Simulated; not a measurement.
# Charge state +1 of Li_i (4-fold void) in Li3As (P6_3/mmc)

One charge state (+1) of a self-interstitial in Li3As (P6_3/mmc), run in a cell of 72 host atoms with 1 Li put in.

Calculated with an electronic-structure code; plane-wave PAW DFT, PBEsol; relaxation and single points of a defect supercell at fixed charge in a uniform background.

## Step 1: The structure

The cell holds 73 atoms: 55 Li and 18 As. Its edges and angles: a = 12.987 Å, b = 12.987 Å, c = 7.729 Å, α = 90.0°, β = 90.0°, γ = 120.0°. It derives from Li3As (space group P6_3/mmc). Nearest the centre at fractional (0.778, 0.748, 0.918): Li73 at 0.00 Å, Li68 at 1.83 Å, Li70 at 1.83 Å, As72 at 1.83 Å, Li66 at 1.83 Å, Li62 at 2.50 Å, Li65 at 2.88 Å, As71 at 3.15 Å. The cell carries charge +1.

Screening for the image-charge correction: ε∞ = (7.53, 7.53, 7.64), ε0 = (12.05, 12.05, 12.19), computed on the host (DFPT, PBEsol).

The cell's shortest repeat is 7.7 Å.

## Step 2: Relaxing the atoms, PBEsol

Each atom starts 0.05 Å or so off its site in a random direction. Forces are taken at one point at (¼, ¼, ¼). The cell holds 1 electron fewer than the neutral one, with a uniform background that keeps it neutral on the whole.

The input, qp1.relax/input.yaml:

```yaml
crystal:
  lattice:
    - [12.98709763, -9.0e-08, 0.0]
    - [-6.49354874, 11.24715651, 0.0]
    - [0.0, 0.0, 7.72919094]
  atoms:
    - { symbol: Li, position: [0.0, 0.0, 0.25] }
    - { symbol: Li, position: [0.0, 0.0, 0.75] }
    - { symbol: Li, position: [0.11111111, 0.22222222, 0.58463474] }
    - { symbol: Li, position: [0.22222222, 0.11111111, 0.08463474] }
    - { symbol: Li, position: [0.22222222, 0.11111111, 0.41536526] }
    - { symbol: Li, position: [0.11111111, 0.22222222, 0.91536526] }
    - { symbol: As, position: [0.11111111, 0.22222222, 0.25] }
    - { symbol: As, position: [0.22222222, 0.11111111, 0.75] }
    - { symbol: Li, position: [0.0, 0.33333333, 0.25] }
    - { symbol: Li, position: [0.0, 0.33333333, 0.75] }
    - { symbol: Li, position: [0.11111111, 0.55555556, 0.58463474] }
    - { symbol: Li, position: [0.22222222, 0.44444444, 0.08463474] }
    - { symbol: Li, position: [0.22222222, 0.44444444, 0.41536526] }
    - { symbol: Li, position: [0.11111111, 0.55555556, 0.91536526] }
    - { symbol: As, position: [0.11111111, 0.55555556, 0.25] }
    - { symbol: As, position: [0.22222222, 0.44444444, 0.75] }
    - { symbol: Li, position: [0.0, 0.66666667, 0.25] }
    - { symbol: Li, position: [0.0, 0.66666667, 0.75] }
    - { symbol: Li, position: [0.11111111, 0.88888889, 0.58463474] }
    - { symbol: Li, position: [0.22222222, 0.77777778, 0.08463474] }
    - { symbol: Li, position: [0.22222222, 0.77777778, 0.41536526] }
    - { symbol: Li, position: [0.11111111, 0.88888889, 0.91536526] }
    - { symbol: As, position: [0.11111111, 0.88888889, 0.25] }
    - { symbol: As, position: [0.22222222, 0.77777778, 0.75] }
    - { symbol: Li, position: [0.33333333, 0.0, 0.25] }
    - { symbol: Li, position: [0.33333333, 0.0, 0.75] }
    - { symbol: Li, position: [0.44444444, 0.22222222, 0.58463474] }
    - { symbol: Li, position: [0.55555556, 0.11111111, 0.08463474] }
    - { symbol: Li, position: [0.55555556, 0.11111111, 0.41536526] }
    - { symbol: Li, position: [0.44444444, 0.22222222, 0.91536526] }
    - { symbol: As, position: [0.44444444, 0.22222222, 0.25] }
    - { symbol: As, position: [0.55555556, 0.11111111, 0.75] }
    - { symbol: Li, position: [0.33333333, 0.33333333, 0.25] }
    - { symbol: Li, position: [0.33333333, 0.33333333, 0.75] }
    - { symbol: Li, position: [0.44444444, 0.55555556, 0.58463474] }
    - { symbol: Li, position: [0.55555556, 0.44444444, 0.08463474] }
    - { symbol: Li, position: [0.55555556, 0.44444444, 0.41536526] }
    - { symbol: Li, position: [0.44444444, 0.55555556, 0.91536526] }
    - { symbol: As, position: [0.44444444, 0.55555556, 0.25] }
    - { symbol: As, position: [0.55555556, 0.44444444, 0.75] }
    - { symbol: Li, position: [0.33333333, 0.66666667, 0.25] }
    - { symbol: Li, position: [0.33333333, 0.66666667, 0.75] }
    - { symbol: Li, position: [0.44444444, 0.88888889, 0.58463474] }
    - { symbol: Li, position: [0.55555556, 0.77777778, 0.08463474] }
    - { symbol: Li, position: [0.55555556, 0.77777778, 0.41536526] }
    - { symbol: Li, position: [0.44444444, 0.88888889, 0.91536526] }
    - { symbol: As, position: [0.44444444, 0.88888889, 0.25] }
    - { symbol: As, position: [0.55555556, 0.77777778, 0.75] }
    - { symbol: Li, position: [0.66666667, 0.0, 0.25] }
    - { symbol: Li, position: [0.66666667, 0.0, 0.75] }
    - { symbol: Li, position: [0.77777778, 0.22222222, 0.58463474] }
    - { symbol: Li, position: [0.88888889, 0.11111111, 0.08463474] }
    - { symbol: Li, position: [0.88888889, 0.11111111, 0.41536526] }
    - { symbol: Li, position: [0.77777778, 0.22222222, 0.91536526] }
    - { symbol: As, position: [0.77777778, 0.22222222, 0.25] }
    - { symbol: As, position: [0.88888889, 0.11111111, 0.75] }
    - { symbol: Li, position: [0.66666667, 0.33333333, 0.25] }
    - { symbol: Li, position: [0.66666667, 0.33333333, 0.75] }
    - { symbol: Li, position: [0.77777778, 0.55555556, 0.58463474] }
    - { symbol: Li, position: [0.88888889, 0.44444444, 0.08463474] }
    - { symbol: Li, position: [0.88888889, 0.44444444, 0.41536526] }
    - { symbol: Li, position: [0.77777778, 0.55555556, 0.91536526] }
    - { symbol: As, position: [0.77777778, 0.55555556, 0.25] }
    - { symbol: As, position: [0.88888889, 0.44444444, 0.75] }
    - { symbol: Li, position: [0.66666667, 0.66666667, 0.25] }
    - { symbol: Li, position: [0.66666667, 0.66666667, 0.75] }
    - { symbol: Li, position: [0.77777778, 0.88888889, 0.58463474] }
    - { symbol: Li, position: [0.88888889, 0.77777778, 0.08463474] }
    - { symbol: Li, position: [0.88888889, 0.77777778, 0.41536526] }
    - { symbol: Li, position: [0.77777778, 0.88888889, 0.91536526] }
    - { symbol: As, position: [0.77777778, 0.88888889, 0.25] }
    - { symbol: As, position: [0.88888889, 0.77777778, 0.75] }
    - { symbol: Li, position: [0.777778, 0.74798, 0.917608] }
  host:
    repeats: [3, 3, 1]
    atoms:
      - { symbol: Li, position: [0.0, 0.0, 0.25] }
      - { symbol: Li, position: [0.0, 0.0, 0.75] }
      # ... 6 more atoms of the perfect host
total_charge: 1
basis:
  ecutwfc: 420
  xc_grid: 2
hamiltonian:
  xc: pbesol
kpoints:
  mp_grid: { grid: [1, 1, 1], shift: [0.25, 0.25, 0.25] }
scf:
  occupations: { method: fixed }
  max_iter: 60
output:
  forces: true
  charged_corrections:
    epsilon: [7.53, 7.53, 7.64]
    static_epsilon: [12.05, 12.05, 12.19]
    defect_position: [0.777778, 0.74798, 0.917608]
relax:
  f_tol: 0.03
  max_steps: 80
  random_displacement: { amplitude: 0.05, seed: 2066 }
checkpoint:
  write: "../qp1.relax.run"
  compress: false
  write_wavefunctions: true
  write_every: 100000
```

On the command line:

```console
$ dft run input.yaml --threads 4 --pin off --max-ram 6594MiB --backend cpu --events-out ev --progress --plain --runs-dir out
```

Numbers of over 12 decimals in the logs are rounded to 6 here.

Output:

```text
[... repeated set-up lines and file paths are left out, and long positions are rounded to six places ...]
Engine: dft, aarch64-unknown-linux-gnu
Pseudopotentials: kind: paw
Pseudopotential: Li, paw, valence charge 3, recommended cutoff 420 eV (normal), Li.paw
Pseudopotential: As, paw, valence charge 15, recommended cutoff 420 eV (normal), As.paw
Functional definition: PBEsol
  exchange = pbesol_x
  correlation = pbesol_c
Crystal: 73 atoms, lattice volume = 1128.987 Å³
Basis set: ecut = 420 eV, 22093 PW (Γ), exchange–correlation on 180×180×108 points (8 copies of the dense FFT grid, shifted against one another)
Bands: 290, of which v1, the nominal top of the filled ones, is band 217 counted from 1 (216 counted from 0)
Symmetry: 1 space group operations
k-points: 1
Non-local potential: Li, projectors of the file, l = 0: 3, l = 1: 2, l = 2: 1
Non-local potential: As, projectors of the file, l = 0: 2, l = 1: 2, l = 2: 3, l = 3: 1
PAW form: soft (Blöchl's): semilocal exchange-correlation on the pseudo side does not see the compensation charge
PAW frozen core: As, regenerated for the run's functional, and the local potential with it (the file was generated under x = pbe(κ = 0.804, μ = 0.219515), c = pbe(β = 0.066725))
PAW one-centre angular grid: Li, 110 points (default); XC on 64 Gauss nodes
PAW one-centre angular grid: As, 590 points (default); XC on 64 Gauss nodes
Initial density: superposition of atomic densities (neutral atoms scaled as one to the charged cell's electrons: chi_scale 0, normalization atom), corrected by the library's trained network
Initial wavefunctions: pseudopotential atomic-orbital guess
Functional: x = pbesol(κ = 0.804, μ = 0.123457), c = pbesol(β = 0.046)
SCF iter   1: F=—  HF=-97852.410517 eV  |F-HF|=—  |Δ(HF+E_count)|=         —  Δρ=4.04e-3  dr2=2.03e-1  ethr=1.77e-3  ⟨swp⟩=5.0  Hψ=782  notcnv=0  defer=71
preconditioner: auto → Resta (q_TF=auto, 2.326 Å⁻¹)  ε∞=3.4  [insulator: Δε(μ)=1.548 eV  Ē_g=8.650 eV  n_scr=232 (ndim 8)  ℏωp=13.3 eV  f_vac=0.000  ε∞_Penn≈3.4]
SCF iter   2: F=—  HF=-97852.338389 eV  |F-HF|=—  |Δ(HF+E_count)|=   7.21e-2  Δρ=2.24e-3  dr2=5.05e-2  ethr=4.69e-5  ⟨swp⟩=2.0  Hψ=324  notcnv=0  defer=71
SCF iter   3: F=—  HF=-97852.316099 eV  |F-HF|=—  |Δ(HF+E_count)|=   2.23e-2  Δρ=5.56e-4  dr2=4.63e-3  ethr=1.16e-5  ⟨swp⟩=2.0  Hψ=385  notcnv=0  defer=71
SCF iter   4: F=—  HF=-97852.314735 eV  |F-HF|=—  |Δ(HF+E_count)|=   1.36e-3  Δρ=1.44e-4  dr2=3.92e-4  ethr=1.07e-6  ⟨swp⟩=2.0  Hψ=385  notcnv=0  defer=71
SCF iter   5: F=—  HF=-97852.314693 eV  |F-HF|=—  |Δ(HF+E_count)|=   4.19e-5  Δρ=4.68e-5  dr2=3.23e-5  ethr=9.04e-8  ⟨swp⟩=2.0  Hψ=373  notcnv=0  defer=71
SCF iter   6: F=-97852.314695 eV  HF=-97852.314698 eV  |F-HF|=2.42e-6  |Δ(HF+E_count)|=   4.68e-6  Δρ=1.33e-5  dr2=3.97e-6  ethr=5.18e-9  ⟨swp⟩=4.0  Hψ=754  notcnv=0
SCF 1 converged in 6 iterations: F = -97852.314695 eV  dr2 = 3.97e-6
  greatest PAW one-centre occupation: 1.000 electrons in one spin orbital (limit 2), on the Li atom at site 72 (counted from 0), in its partial waves of l = 0
relax step   1: F+E_penalty+E_count = -97852.31469515 eV  Δ(F+E_penalty+E_count) = +0.000e0 eV  max|allowed force component| = 4.303e0 eV/Å  Δτ_max = 0.0000 Å  (6 SCF iters, dr2 threshold 2.25e-5 eV, accepted)
[... the SCF cycles and remarks between the steps are left out from here to the last step ...]
relax step   2: F+E_penalty+E_count = -97854.37733184 eV  Δ(F+E_penalty+E_count) = -2.063e0 eV  max|allowed force component| = 2.795e0 eV/Å  Δτ_max = 0.1962 Å  (6 SCF iters, dr2 threshold 1.00e-4 eV, accepted)
relax step   3: F+E_penalty+E_count = -97855.38105397 eV  Δ(F+E_penalty+E_count) = -1.004e0 eV  max|allowed force component| = 1.586e0 eV/Å  Δτ_max = 0.1946 Å  (5 SCF iters, dr2 threshold 1.00e-4 eV, accepted)
relax step   4: F+E_penalty+E_count = -97855.90216567 eV  Δ(F+E_penalty+E_count) = -5.211e-1 eV  max|allowed force component| = 7.701e-1 eV/Å  Δτ_max = 0.1946 Å  (5 SCF iters, dr2 threshold 1.00e-4 eV, accepted)
relax step   5: F+E_penalty+E_count = -97856.15558967 eV  Δ(F+E_penalty+E_count) = -2.534e-1 eV  max|allowed force component| = 3.760e-1 eV/Å  Δτ_max = 0.1949 Å  (5 SCF iters, dr2 threshold 1.00e-4 eV, accepted)
relax step   6: F+E_penalty+E_count = -97856.29139302 eV  Δ(F+E_penalty+E_count) = -1.358e-1 eV  max|allowed force component| = 2.419e-1 eV/Å  Δτ_max = 0.2000 Å  (5 SCF iters, dr2 threshold 3.33e-5 eV, accepted)
relax step   7: F+E_penalty+E_count = -97856.36941877 eV  Δ(F+E_penalty+E_count) = -7.803e-2 eV  max|allowed force component| = 1.167e-1 eV/Å  Δτ_max = 0.1985 Å  (5 SCF iters, dr2 threshold 1.39e-5 eV, accepted)
relax step   8: F+E_penalty+E_count = -97856.40194043 eV  Δ(F+E_penalty+E_count) = -3.252e-2 eV  max|allowed force component| = 3.377e-2 eV/Å  Δτ_max = 0.2000 Å  (5 SCF iters, dr2 threshold 3.17e-6 eV, accepted)
SCF iter   1: F=—  HF=-97856.405393 eV  |F-HF|=—  |Δ(HF+E_count)|=         —  Δρ=7.84e-4  dr2=4.94e-3  ethr=1.32e-5  ⟨swp⟩=6.0  Hψ=584  notcnv=0  defer=71
SCF iter   2: F=—  HF=-97856.405090 eV  |F-HF|=—  |Δ(HF+E_count)|=   3.03e-4  Δρ=4.25e-4  dr2=1.41e-3  ethr=1.14e-6  ⟨swp⟩=2.0  Hψ=299  notcnv=0  defer=70
SCF iter   3: F=—  HF=-97856.404997 eV  |F-HF|=—  |Δ(HF+E_count)|=   9.31e-5  Δρ=3.53e-5  dr2=2.29e-5  ethr=3.25e-7  ⟨swp⟩=2.0  Hψ=438  notcnv=0  defer=69
SCF iter   4: F=—  HF=-97856.405057 eV  |F-HF|=—  |Δ(HF+E_count)|=   6.05e-5  Δρ=1.52e-5  dr2=3.36e-6  ethr=5.27e-9  ⟨swp⟩=2.0  Hψ=438  notcnv=0  defer=69
SCF iter   5: F=—  HF=-97856.405056 eV  |F-HF|=—  |Δ(HF+E_count)|=   1.07e-6  Δρ=6.79e-6  dr2=3.79e-7  ethr=7.74e-10  ⟨swp⟩=2.0  Hψ=438  notcnv=0  defer=69
SCF iter   6: F=-97856.405056 eV  HF=-97856.405056 eV  |F-HF|=2.32e-8  |Δ(HF+E_count)|=   2.27e-7  Δρ=1.37e-6  dr2=4.80e-8  ethr=2.30e-11  ⟨swp⟩=4.0  Hψ=729  notcnv=0
SCF 9 converged in 6 iterations: F = -97856.405056 eV  dr2 = 4.80e-8
relax step   9: F+E_penalty+E_count = -97856.40505646 eV  Δ(F+E_penalty+E_count) = -3.116e-3 eV  max|allowed force component| = 9.344e-3 eV/Å  Δτ_max = 0.0784 Å  (6 SCF iters, accepted)
NSCF: frozen V_eff on 1 k-points
the band table was solved once a step of the walk had ended and its energy, with any forces and stress, was formed, with the checks that follow a solve (1230 applications of the Hamiltonian). They found nothing against the state; [...]
SCF converged after 6 iterations
Free energy (F): -97856.405056 eV
Harris-Foulkes:  -97856.405056 eV  (|F-HF|=2.32e-8)
Internal energy: -97856.405056 eV  (E = F + TS)
E sigma→0 (E₀):  -97856.405056 eV
Fermi energy:    4.165094 eV
--- Per-component energies (eV) ---
  E_band       = -9663.393541
  E_kinetic    = 3090.009989
  E_local      = -44794.473899  (includes V_loc(G=0)·N_el)
  E_nonlocal   = -13843.992533
  E_hartree    = 22294.904121
  E_xc         = -2010.055983
  E_vxc        = -2198.548622  (∫ρ·V_xc dr)
  E_paw        = -33365.685815  (= ΣΔE_a)
  E_vpaw       = 3493.802980  (= ΣTr[D̂ρ^β])
  E_aug_tail   = 0.000887  (compensation charges beyond the density's cutoff)
  E_ewald      = -29244.507541
  E_core_change = 17.395716  (= ΣΔE_core)
  E_smearing   = -0.000000  (= −TS)
  E_closure    = -0.000000  (closes the sum)
  E_deformation_potential = 13.368883  (in the stress; not in F)
  Σ components = -97856.405056   (vs F -97856.405056, Δ=0.00e0)
--- Forces (eV/Å), atoms counted from 1 ---
  atom   1  Li     0.00250143    -0.00355506    -0.00017708
  atom   2  Li     0.00139892     0.00605742    -0.00003455
  [... 41 atoms left out ...]
  atom  44  Li    -0.00035312     0.00118704     0.00083389
  [... 17 atoms left out ...]
  atom  62  Li     0.00181042     0.00070055    -0.00143353
  [... 2 atoms left out ...]
  atom  65  Li    -0.00214851    -0.00312874    -0.00368572
  atom  66  Li     0.00206719    -0.00036265     0.00028405
  atom  67  Li    -0.00052538     0.00161136     0.00113263
  atom  68  Li     0.00120869     0.00076977     0.00133472
  [... 1 atom left out ...]
  atom  70  Li    -0.00130543    -0.00067818    -0.00114041
  atom  71  As     0.00563262    -0.00486578    -0.00032083
  atom  72  As    -0.00354665    -0.00934449    -0.00089961
  atom  73  Li    -0.00146817    -0.00280477    -0.00467988
  max |Σ_I F_I| component: 7.47e-6 eV/Å
--- Charged-cell corrections in eV (Makov–Payne, q = +1.000 e, ε = [12.050, 12.050, 12.190]) ---
  F (periodic)     = -97856.405056  (uncorrected; the corrections below are reported, never added to it)
  E_corr1          = +0.152154  (monopole, q²α_M/2ε̄L, of the cell on which ε is isotropic)
  F Makov-Payne    = -97856.252903  (F + E_corr1; no measured alignment; for a localised charge, not one spread in a band: unchecked)
  no potential alignment in this run, which stands beside a crystal: run the host's input off dft write-host-input, and read the two finished runs by dft place-levels (neither reads a slab, a wire or a sheet, whose cell leaves a vacuum)
--- Band table (eV) ---
  k-point 0: bands = ["-41.3860", "-40.6106", "-40.6048", "-40.6006", [... 282 left out ...] "10.6719", "10.7436", "10.8076", "10.8646"]
--- Relaxed structure (9 steps of the walk, 9 accepted, 0 SCFs on fresh bases) ---
  F+E_penalty+E_count = -97856.40505646 eV   max|allowed force component| = 9.344e-3 eV/Å
  atoms:
    - { symbol: Li, position: [0.000937, 0.001730, 0.249789] }
    - { symbol: Li, position: [0.001398, 0.000857, 0.749494] }
    [... 41 atoms left out ...]
    - { symbol: Li, position: [0.553118, 0.781677, 0.090408] }
    [... 17 atoms left out ...]
    - { symbol: Li, position: [0.783200, 0.552898, 0.908486] }
    [... 2 atoms left out ...]
    - { symbol: Li, position: [0.668289, 0.667735, 0.300984] }
    - { symbol: Li, position: [0.667133, 0.668175, 0.660566] }
    - { symbol: Li, position: [0.783891, 0.899228, 0.578965] }
    - { symbol: Li, position: [0.896057, 0.782492, 0.090507] }
    [... 1 atom left out ...]
    - { symbol: Li, position: [0.783033, 0.899171, 0.907757] }
    - { symbol: As, position: [0.776165, 0.885336, 0.243035] }
    - { symbol: As, position: [0.882981, 0.775447, 0.754876] }
    - { symbol: Li, position: [0.668293, 0.669038, 0.973988] }
```

Elapsed: 1.9 min, on 4 threads of Arm Neoverse V2, shared host; peak memory 2 GiB; 7.1 min of CPU time.

Relaxation path:

| step | energy less that of the first step (eV) | largest force component (eV/Å) |
| --- | --- | --- |
| 1 | 0.0000 | 4.3025 |
| 2 | -2.0626 | 2.7950 |
| 3 | -3.0664 | 1.5862 |
| 4 | -3.5875 | 0.7701 |
| 5 | -3.8409 | 0.3760 |
| 6 | -3.9767 | 0.2419 |
| 7 | -4.0547 | 0.1167 |
| 8 | -4.0872 | 0.0338 |
| 9 | -4.0904 | 0.0093 |

The atoms that moved most (Å, from the sites as typed, ahead of the random displacement, the mean shift of all atoms taken out):

| atom | dx | dy | dz | length |
| --- | --- | --- | --- | --- |
| Li73 | -0.902 | -0.891 | 0.440 | 1.342 |
| Li66 | 0.003 | 0.014 | -0.687 | 0.687 |
| Li65 | 0.021 | 0.009 | 0.398 | 0.399 |
| Li70 | 0.009 | 0.112 | -0.054 | 0.125 |
| Li67 | 0.019 | 0.113 | -0.039 | 0.121 |
| Li62 | 0.095 | -0.033 | -0.049 | 0.112 |
| Li59 | 0.097 | -0.041 | -0.033 | 0.110 |
| Li69 | 0.089 | 0.049 | 0.034 | 0.107 |

The largest force component ends at 0.0093 eV/Å, within the tolerance of 0.03 eV/Å. The energy fell by 4.09 eV, counted from the randomly displaced start.

Neighbours of Li73 at the end:

| atom | distance (Å) |
| --- | --- |
| Li66 | 2.423 |
| Li65 | 2.527 |
| Li70 | 2.638 |
| Li38 | 2.646 |
| Li62 | 2.647 |
| Li68 | 2.715 |
| Li44 | 2.716 |
| Li36 | 2.728 |

(Continued in part 2 of 2.)

[Logs are printed without paths, hosts, clocks, repeated set-up lines and the standing remarks that a program may print on its own settings, such as how far it seeks lower states.]

[Hosts, paths, dates, database ids (printed as entryN), source tags and the programs' standing remarks are cut or masked in the printed files.]

[A defect's name tells the site on which it was built; relaxed atoms can leave that site.]

[For some hosts the program warned that the k-mesh of the response run may be too coarse for force constants and the static dielectric constant; such warnings are not shown here.]
